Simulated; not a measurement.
# EuZn2Sb2: parallel and opposed starts

Aim: find out whether EuZn2Sb2 carries moments, and which collinear order costs least.

Program: an electronic-structure code. Level of theory: PBE with U = 6 eV on Eu f; plane-wave spin-polarised DFT, collinear, PAW, self-consistent single point; PAW set soft_1. Results are calculated unless marked as measured.

**What experiment says.**

“Observation of paramagnetic spin-degeneracy lifting in EuZn2Sb2” (2024, arxiv:2407.14481) reports for EuZn2Sb2, trigonal, by SQUID magnetisation (single crystal grown from Zn-Sb flux, 1.72 K): moment (saturated moment per Eu, field in ab plane above 3.4 T) 6.59 μB [field-polarised saturation moment converted from 70 emu/g, not the zero-field ordered …].

## 1. Set-up

The structure is trigonal, space group P-3m1 (No. 164). The conventional cell has a = 4.511 Å, b = 4.511 Å, c = 7.523 Å, α = 90.00°, β = 90.00°, γ = 120.00°. Nearest to Eu lie 6 Sb at 3.29 Å. Zn has 4 Sb at 2.70 to 2.79 Å nearest. Nearest to Sb lie 4 Zn at 2.70 to 2.79 Å and 3 Eu at 3.29 Å. Farther neighbours are not listed.

Coordinates:

```cif
data_structure
_symmetry_space_group_name_H-M 'P-3m1'
_symmetry_Int_Tables_number 164
_cell_length_a 4.5109
_cell_length_b 4.5109
_cell_length_c 7.5225
_cell_angle_alpha 90.000
_cell_angle_beta 90.000
_cell_angle_gamma 120.000
_cell_volume 132.56
loop_
_atom_site_label
_atom_site_type_symbol
_atom_site_symmetry_multiplicity
_atom_site_Wyckoff_symbol
_atom_site_fract_x
_atom_site_fract_y
_atom_site_fract_z
_atom_site_occupancy
Eu1 Eu 1 a 0.00000 0.00000 0.00000 1
Zn1 Zn 2 d 0.66667 0.33333 0.36150 1
Sb1 Sb 2 d 0.66667 0.33333 0.73257 1
```

## 2. Start 1: ferro +

The first start has every moment pointing the same way.

Contents of input.yaml:

```yaml
crystal:
  lattice:
    - [4.5108652591, 0.0, 0.0]
    - [-2.2554326296, 3.9065239075, 0.0]
    - [0.0, 0.0, 7.52254615]
  atoms:
    - { symbol: Eu, position: [0.0, 0.0, 0.0], spin: 7.0 }
    - { symbol: Zn, position: [0.66666667, 0.33333333, 0.36150299] }
    - { symbol: Zn, position: [0.33333333, 0.66666667, 0.63849701] }
    - { symbol: Sb, position: [0.66666667, 0.33333333, 0.73257433] }
    - { symbol: Sb, position: [0.33333333, 0.66666667, 0.26742567] }
magnetization:
  spin_polarized: true
kpoints:
  mp_grid: { grid: [8, 8, 4] }
hamiltonian:
  xc: pbe
  hubbard:
    sites: [{ species: Eu, l: f, u_eff: 6.0 }]
    projectors: ortho-atomic
  pseudopotentials: { kind: paw, paw: { folder: soft_1 } }
scf:
  occupations: { method: fermi_dirac, width: 0.05 }
  lower_state_search: "off"
checkpoint:
  write: ground.run
  compress: false
  write_wavefunctions: false
  write_every: 100000
```

Launch:

```sh
$ dft run input.yaml --threads 4 --pin off --max-ram 8192MiB --backend cpu --events-out ev --progress --plain --runs-dir out
```

Numbers of over 12 decimals in the logs are rounded to 6 here.

Log:

```text
Engine: dft, aarch64-unknown-linux-gnu
Pseudopotentials: kind: paw
Pseudopotential: Eu, paw, valence charge 17, recommended cutoff 420 eV (normal), soft_1/Eu.paw
Pseudopotential: Zn, paw, valence charge 12, recommended cutoff 420 eV (normal), soft_1/Zn.paw
Pseudopotential: Sb, paw, valence charge 15, recommended cutoff 420 eV (normal), soft_1/Sb.paw
Functional definition: PBE
  parameter kappa = 0.804
  parameter beta = 0.066725
  exchange = pbe_x(kappa = kappa, mu = beta*pi^2/3)
  correlation = pbe_c(beta = beta)
Crystal: 5 atoms, lattice volume = 132.561 Å³
Basis set: ecut = 420 eV, 2575 PW (Γ)
Bands: 47, of which v1, the nominal top of the filled ones, is band 36 counted from 1 (35 counted from 0)
Symmetry: 12 space group operations
Space group: P-3m1 (ITA 164), of the structure as read, at distance tolerance 5.1e-5 Å
Magnetic group: BNS 164.85 (UNI 1315), of the structure as read, at distance tolerance 5.1e-5 Å
k-points: 35 of 256
Non-local potential: Eu, projectors of the file, l = 0: 3, l = 1: 2, l = 2: 2, l = 3: 3
Non-local potential: Zn, projectors of the file, l = 0: 2, l = 1: 2, l = 2: 3, l = 3: 1
Non-local potential: Sb, projectors of the file, l = 0: 2, l = 1: 2, l = 2: 2, l = 3: 1
PAW form: soft (Blöchl's): semilocal exchange-correlation on the pseudo side does not see the compensation charge
PAW one-centre angular grid: Eu, 590 points (default); XC on 64 Gauss nodes
PAW one-centre angular grid: Zn, 590 points (default); XC on 64 Gauss nodes
PAW one-centre angular grid: Sb, 590 points (default); XC on 64 Gauss nodes
Initial density: superposition of atomic densities (chi_scale 0.1, normalization cell)
Starting moments: Σ|m| = 7 μB on 1 of 5 sites
Initial wavefunctions: pseudopotential atomic-orbital guess
Functional: x = pbe(κ = 0.804, μ = 0.219515), c = pbe(β = 0.066725)
SCF iter   1: F=—  HF=-28375.247012 eV  |F-HF|=—  |Δ(HF+E_count)|=         —  Δρ=1.62e-1 (↑1.62e-1 ↓1.19e-1)  dr2=7.01e0  dr2_m=2.36e1  M=7.064 μB ∫|m|=7.688 μB  β_m=1.00  ethr=3.10e-3  ⟨swp⟩=7.1  Hψ=14190  notcnv=0  defer=2
preconditioner: auto → Kerker (q_TF=auto, 2.459 Å⁻¹)  [metal: Δε(μ)=0.034 eV  Ē_g=10.036 eV  σ=0.050 eV  W_gap=0.17  n_scr=34 (ndim 8)  ℏωp=22.6 eV  f_vac=0.016  D(μ)=0.69/eV (n_scr^D=2)]
spin=Collinear: Kerker preconditioning applied to the charge; magnetization (m = ρ↑ − ρ↓) channel mixes plain (no charge-response kernel on spin).
SCF iter   2: F=—  HF=-28369.344788 eV  |F-HF|=—  |Δ(HF+E_count)|=    5.90e0  Δρ=3.16e-2 (↑3.16e-2 ↓1.43e-2)  dr2=2.75e0  dr2_m=4.45e-1  M=7.005 μB ∫|m|=7.401 μB  β_m=1.00  ethr=3.10e-3  ⟨swp⟩=3.0  Hψ=8382  notcnv=0  defer=306
SCF iter   3: F=—  HF=-28370.256270 eV  |F-HF|=—  |Δ(HF+E_count)|=   9.11e-1  Δρ=8.16e-3 (↑8.16e-3 ↓6.25e-3)  dr2=6.96e-1  dr2_m=6.63e-3  M=6.997 μB ∫|m|=7.286 μB  β_m=1.00  ethr=3.10e-3  ⟨swp⟩=3.8  Hψ=5879  notcnv=0  defer=305
SCF iter   4: F=—  HF=-28373.120076 eV  |F-HF|=—  |Δ(HF+E_count)|=    2.86e0  Δρ=5.05e-3 (↑5.05e-3 ↓3.50e-3)  dr2=5.14e-2  dr2_m=7.37e-3  M=6.995 μB ∫|m|=7.226 μB  β_m=0.30  ethr=9.80e-4  ⟨swp⟩=3.6  Hψ=7369  notcnv=0  defer=272
SCF iter   5: F=—  HF=-28374.942462 eV  |F-HF|=—  |Δ(HF+E_count)|=    1.82e0  Δρ=3.71e-3 (↑3.20e-3 ↓3.71e-3)  dr2=3.17e-2  dr2_m=7.60e-3  M=6.995 μB ∫|m|=7.217 μB  β_m=0.30  ethr=7.24e-5  ⟨swp⟩=2.6  Hψ=7121  notcnv=0  defer=271
Mixer restart at iter 5: flushing history
spin-set hold released at iteration 5 (site moments contracting): the magnetisation degrees of freedom join the quasi-Newton model from the next iteration; the mixer history was flushed
SCF iter   6: F=—  HF=-28375.535600 eV  |F-HF|=—  |Δ(HF+E_count)|=   5.93e-1  Δρ=3.47e-3 (↑3.29e-3 ↓3.47e-3)  dr2=2.33e-2  dr2_m=9.23e-3  M=6.995 μB ∫|m|=7.209 μB  β_m=0.62  ethr=4.46e-5  ⟨swp⟩=2.5  Hψ=5912  notcnv=0  defer=271
SCF iter   7: F=—  HF=-28376.300121 eV  |F-HF|=—  |Δ(HF+E_count)|=   7.65e-1  Δρ=1.61e-3 (↑1.61e-3 ↓1.26e-3)  dr2=5.25e-3  dr2_m=1.94e-3  M=6.995 μB ∫|m|=7.200 μB  β_m=0.79  ethr=3.28e-5  ⟨swp⟩=3.0  Hψ=7713  notcnv=0  defer=271
SCF iter   8: F=—  HF=-28376.304052 eV  |F-HF|=—  |Δ(HF+E_count)|=   3.93e-3  Δρ=6.71e-4 (↑6.71e-4 ↓5.47e-4)  dr2=2.95e-3  dr2_m=8.82e-5  M=6.995 μB ∫|m|=7.201 μB  β_m=0.78  ethr=7.40e-6  ⟨swp⟩=2.0  Hψ=5016  notcnv=0  defer=271
SCF iter   9: F=—  HF=-28376.304216 eV  |F-HF|=—  |Δ(HF+E_count)|=   1.64e-4  Δρ=5.71e-4 (↑5.71e-4 ↓5.70e-4)  dr2=1.93e-3  dr2_m=3.22e-6  M=6.995 μB ∫|m|=7.202 μB  β_m=0.71  ethr=4.15e-6  ⟨swp⟩=2.0  Hψ=4599  notcnv=0  defer=271
SCF iter  10: F=—  HF=-28376.304231 eV  |F-HF|=—  |Δ(HF+E_count)|=   1.51e-5  Δρ=2.43e-4 (↑2.43e-4 ↓2.33e-4)  dr2=8.03e-4  dr2_m=8.70e-7  M=6.995 μB ∫|m|=7.202 μB  β_m=0.86  ethr=2.72e-6  ⟨swp⟩=2.0  Hψ=4209  notcnv=0  defer=267
SCF iter  11: F=—  HF=-28376.304509 eV  |F-HF|=—  |Δ(HF+E_count)|=   2.78e-4  Δρ=1.77e-4 (↑1.77e-4 ↓6.69e-5)  dr2=1.26e-4  dr2_m=7.80e-6  M=6.995 μB ∫|m|=7.201 μB  β_m=0.78  ethr=1.13e-6  ⟨swp⟩=2.1  Hψ=4401  notcnv=0  defer=267
SCF iter  12: F=—  HF=-28376.304552 eV  |F-HF|=—  |Δ(HF+E_count)|=   4.34e-5  Δρ=9.32e-5 (↑9.32e-5 ↓5.00e-5)  dr2=2.98e-5  dr2_m=1.55e-6  M=6.995 μB ∫|m|=7.201 μB  β_m=0.69  ethr=1.78e-7  ⟨swp⟩=2.0  Hψ=5547  notcnv=0  defer=267
SCF iter  13: F=—  HF=-28376.304552 eV  |F-HF|=—  |Δ(HF+E_count)|=   5.77e-7  Δρ=2.05e-5 (↑2.05e-5 ↓1.75e-5)  dr2=2.55e-6  dr2_m=1.58e-7  M=6.995 μB ∫|m|=7.201 μB  β_m=0.84  ethr=4.19e-8  ⟨swp⟩=2.0  Hψ=5529  notcnv=0  defer=267
SCF iter  14: F=—  HF=-28376.304553 eV  |F-HF|=—  |Δ(HF+E_count)|=   1.09e-6  Δρ=5.95e-6 (↑5.95e-6 ↓4.62e-6)  dr2=2.93e-7  dr2_m=6.26e-9  M=6.995 μB ∫|m|=7.201 μB  β_m=0.92  ethr=3.60e-9  ⟨swp⟩=2.0  Hψ=4990  notcnv=0  defer=267
iter 15 met the thresholds in force, and the SCF goes on: an eigenvalue changes by 0.52 meV, over its tolerance of 0.50 meV (output.eigenvalues, Limitations)
SCF iter  15: F=-28376.304553 eV  HF=-28376.304553 eV  |F-HF|=1.55e-8  |Δ(HF+E_count)|=   8.87e-8  Δρ=2.64e-6 (↑2.64e-6 ↓1.70e-6)  dr2=4.26e-8  dr2_m=1.73e-9  M=6.995 μB ∫|m|=7.201 μB  β_m=0.96  ethr=1.41e-10  ⟨swp⟩=14.5  Hψ=15805  notcnv=0
SCF iter  16: F=-28376.304553 eV  HF=-28376.304553 eV  |F-HF|=2.11e-10  |Δ(HF+E_count)|=   3.01e-9  Δρ=4.82e-7 (↑4.82e-7 ↓4.78e-7)  dr2=2.03e-9  dr2_m=1.48e-11  M=6.995 μB ∫|m|=7.201 μB  ethr=6.00e-11  ⟨swp⟩=1.5  Hψ=8464  notcnv=0
SCF 1 converged in 16 iterations: F = -28376.304553 eV  dr2 = 2.03e-9
  greatest PAW one-centre occupation: 1.001 electrons in one spin orbital (limit 2), on the Eu atom at site 0 (counted from 0), in its partial waves of l = 0
SCF converged after 16 iterations
an eigenvalue changed by more than its tolerance at an iteration that met the thresholds in force, so the SCF went on 1 time: the last check found none over its tolerance
Magnetization: 6.9947 μB (38.9974 up, 32.0026 down)
Absolute magnetization: 7.2029 μB (∫|ρ↑−ρ↓|, with the PAW one-centre terms)
Spin contamination: 0.0227 ħ² per cell (⟨S²⟩ above its minimum at these occupations)
Per-site moments (μB) at R_I (Å): [(6.940568, 1.357474), (-0.00853787, 1.113252), (-0.00853787, 1.113252), (-0.022063, 1.113252), (-0.022063, 1.113252)]
Free energy (F): -28376.304553 eV
Harris-Foulkes:  -28376.304553 eV  (|F-HF|=2.11e-10)
Internal energy: -28376.302103 eV  (E = F + TS)
E sigma→0 (E₀):  -28376.303328 eV
Entropy (-TS):   -0.002450 eV (-0.490 meV/atom)
Fermi energy:    9.653808 eV
--- Per-component energies (eV) ---
  E_band       = -304.075369
  E_kinetic    = 913.637088
  E_local      = -9419.784593  (includes V_loc(G=0)·N_el)
  E_nonlocal   = 3103.672811
  E_hartree    = 3743.912101
  E_xc         = -498.909582
  E_vxc        = -452.185434  (∫ρ·V_xc dr)
  E_hubbard    = 0.134942  (on-site DFT+U / exact-exchange correction)
  E_vhub       = -20.648365  (the Hubbard potential's part of the band-sum identity)
  E_paw        = -19357.772613  (= ΣΔE_a)
  E_vpaw       = -1916.592358  (= ΣTr[D̂ρ^β])
  E_aug_tail   = -0.000245  (compensation charges beyond the density's cutoff)
  E_ewald      = -6861.192012
  E_smearing   = -0.002450  (= −TS)
  E_closure    = 0.000000  (closes the sum)
  Σ components = -28376.304553   (vs F -28376.304553, Δ=0.00e0)
Occupation matrices written to <dir>
```

Elapsed: 16 s, on 4 threads of Arm Neoverse V1, shared host; peak memory 0.74 GiB.

The column dr2 measures how far the density is from self-consistency, as an energy; F and HF (Harris–Foulkes) agree once it is small.

Site moment by atom:

```tsv
atom	site moment (μB)
Eu1	6.94
Zn2	-0.01
Zn3	-0.01
Sb4	-0.02
Sb5	-0.02
```

The run ends ferromagnetic, with moments up to 6.94 μB.

## 3. Order 2, typed as antiferro q=(0,1/2,0) +−

Wavevectors q are in fractions of the reciprocal vectors of the first cell as typed.

Opposed moments come next; the k mesh has the same density, so that energies compare.

The cell is doubled to 10 atoms to hold this order.

input.yaml, the sections that differ from step 2:

```yaml
crystal:
  lattice:
    - [4.5108652591, 0.0, 0.0]
    - [-4.5108652592, 7.813047815, 0.0]
    - [0.0, 0.0, 7.52254615]
  atoms:
    - { symbol: Eu, position: [0.0, 0.0, 0.0], spin: 7.0 }
    - { symbol: Eu, position: [0.0, 0.5, 0.0], spin: -7.0 }
    - { symbol: Zn, position: [0.66666667, 0.166666665, 0.36150299] }
    - { symbol: Zn, position: [0.66666667, 0.666666665, 0.36150299] }
    - { symbol: Zn, position: [0.33333333, 0.333333335, 0.63849701] }
    - { symbol: Zn, position: [0.33333333, 0.833333335, 0.63849701] }
    - { symbol: Sb, position: [0.66666667, 0.166666665, 0.73257433] }
    - { symbol: Sb, position: [0.66666667, 0.666666665, 0.73257433] }
    - { symbol: Sb, position: [0.33333333, 0.333333335, 0.26742567] }
    - { symbol: Sb, position: [0.33333333, 0.833333335, 0.26742567] }
kpoints:
  mp_grid: { grid: [8, 4, 4] }
# magnetization, hamiltonian, scf, checkpoint: as in step 2
```

Log:

```text
[...]
Crystal: 10 atoms, lattice volume = 265.122 Å³
Basis set: ecut = 420 eV, 5165 PW (Γ)
Bands: 94, of which v1, the nominal top of the filled ones, is band 71 counted from 1 (70 counted from 0)
Symmetry: 4 space group operations
[...]
k-points: 46 of 128
[...]
Starting moments: Σ|m| = 14 μB on 2 of 10 sites
Starting magnetic order: antiferromagnet; a translation exchanges its spin sublattices: spin-degenerate at every k-point
[...]
SCF iter   1: F=—  HF=-56750.615035 eV  |F-HF|=—  |Δ(HF+E_count)|=         —  Δρ=1.42e-1 (↑1.42e-1 ↓1.42e-1)  dr2=1.41e1  dr2_m=4.72e1  M=0.000 μB ∫|m|=15.142 μB  β_m=1.00  ethr=3.10e-3  ⟨swp⟩=6.0  Hψ=18454  notcnv=0  defer=55
[...]
SCF iter  15: F=-56752.608656 eV  HF=-56752.608656 eV  |F-HF|=2.66e-8  |Δ(HF+E_count)|=   1.75e-7  Δρ=2.14e-6 (↑2.14e-6 ↓2.14e-6)  dr2=8.59e-8  dr2_m=3.23e-9  M=0.000 μB ∫|m|=14.342 μB  ethr=7.04e-11  ⟨swp⟩=14.7  Hψ=26563  notcnv=0
SCF 1 converged in 15 iterations: F = -56752.608656 eV  dr2 = 8.59e-8
[...]
SCF converged after 15 iterations
Magnetization: 0.0000 μB (71.0000 up, 71.0000 down)
Absolute magnetization: 14.3467 μB (∫|ρ↑−ρ↓|, with the PAW one-centre terms)
[...]
Per-site moments (μB) at R_I (Å): [(6.946323, 1.357474), (-6.946323, 1.357474), (0.00232082, 1.113252), (-0.00232082, 1.113252), (-0.00232082, 1.113252), (0.00232082, 1.113252), (-0.00250738, 1.113252), (0.00250738, 1.113252), (0.00250738, 1.113252), (-0.00250738, 1.113252)]
Free energy (F): -56752.608656 eV
[...]
Internal energy: -56752.604570 eV  (E = F + TS)
E sigma→0 (E₀):  -56752.606613 eV
Entropy (-TS):   -0.004087 eV (-0.409 meV/atom)
Fermi energy:    9.655779 eV
[...]
Occupation matrices written to <dir>
```

The job ended after 33 s (4 threads; peak memory 2.1 GiB).

Site moment by atom:

```tsv
atom	site moment (μB)
Eu1	6.95
Eu2	-6.95
Zn3	0.00
Zn4	0.00
Zn5	0.00
Zn6	0.00
Sb7	0.00
Sb8	0.00
Sb9	0.00
Sb10	0.00
```

The run ends antiferromagnetic, with moments up to 6.95 μB.

## 4. Ranking

Lowest of the starts tried; no proof of the ground state. Ranking, by row:

```tsv
typed order	final state	order kept	energy over the lowest (meV an atom)	energy (meV a magnetic atom)	largest moment (μB)	net moment (μB a cell)	atoms
ferro +	ferromagnetic	yes	0	0	6.941	6.995	5
antiferro q=(0,1/2,0) +-	antiferromagnetic	yes	0.045	0.225	6.946	0	10
```

## 5. What came out

| Property | Result |
| --- | --- |
| lowest state found | ferromagnetic (typed ferro +) |
| largest site moment in that state | 6.94 μB |
| net moment a cell in that state | 6.99 μB |
| next state | antiferromagnetic, 0.225 meV a magnetic atom higher |

What this shows: Of the runs that finished, the ferromagnetic state from the start «ferro +» lies lowest, with moments up to 6.94 μB, 0.22 meV a magnetic atom below the next, an antiferromagnetic state. The two lowest states lie so close that the mesh, the functional or spin–orbit coupling could swap them. The moments on Eu change by no more than 1 % between the orders, so they keep their size. These are free energies at a smearing of 0.05 eV; extrapolated to zero width the step to the next state is 0.0213 meV a magnetic atom.

**Limits.** Only free energies at a smearing of 0.05 eV are compared; with states at the Fermi level the differences shift at zero width. Only 2 distinct collinear end states were compared; further patterns, canted and longer-period orders are not in the ranking. Computed site moments are spin alone, and a bulk measurement is set against the net moment of the parallel state; measured ones hold the orbital part as well. The cell is a computed entry of a database, at its computed volume; whether it is the phase that this substance takes at low temperature was not checked, so the results belong to this structure alone. The program's own search for lower states was off in the run that this rests on. The 4f shell is half filled, so it carries no orbital moment to first order.

Calculation against experiment:

| quantity | measured | PBE with U = 6 eV on Eu f |
| --- | --- | --- |
| moment (net of the parallel state, a Eu) (μB) | 6.59 | 6.99 (+6.1 %) |

Measured values from arxiv:2407.14481 (2024).

How well it matches: The moment is off by +6.1 %. No cell relaxation is part of this session.

[Logs and program files are shortened in this print: banners, set-up blocks, solver, clock and traceback lines can be left out without a mark of their own.]

[Logs are printed without paths, hosts, clocks, repeated set-up lines and the standing remarks that a program may print on its own settings, such as how far it seeks lower states.]

[Hosts, paths, dates, database ids (printed as entryN), source tags and the programs' standing remarks are cut or masked in the printed files.]

[Where a cell is said to come from a database of computed structures, the database is the Materials Project.]
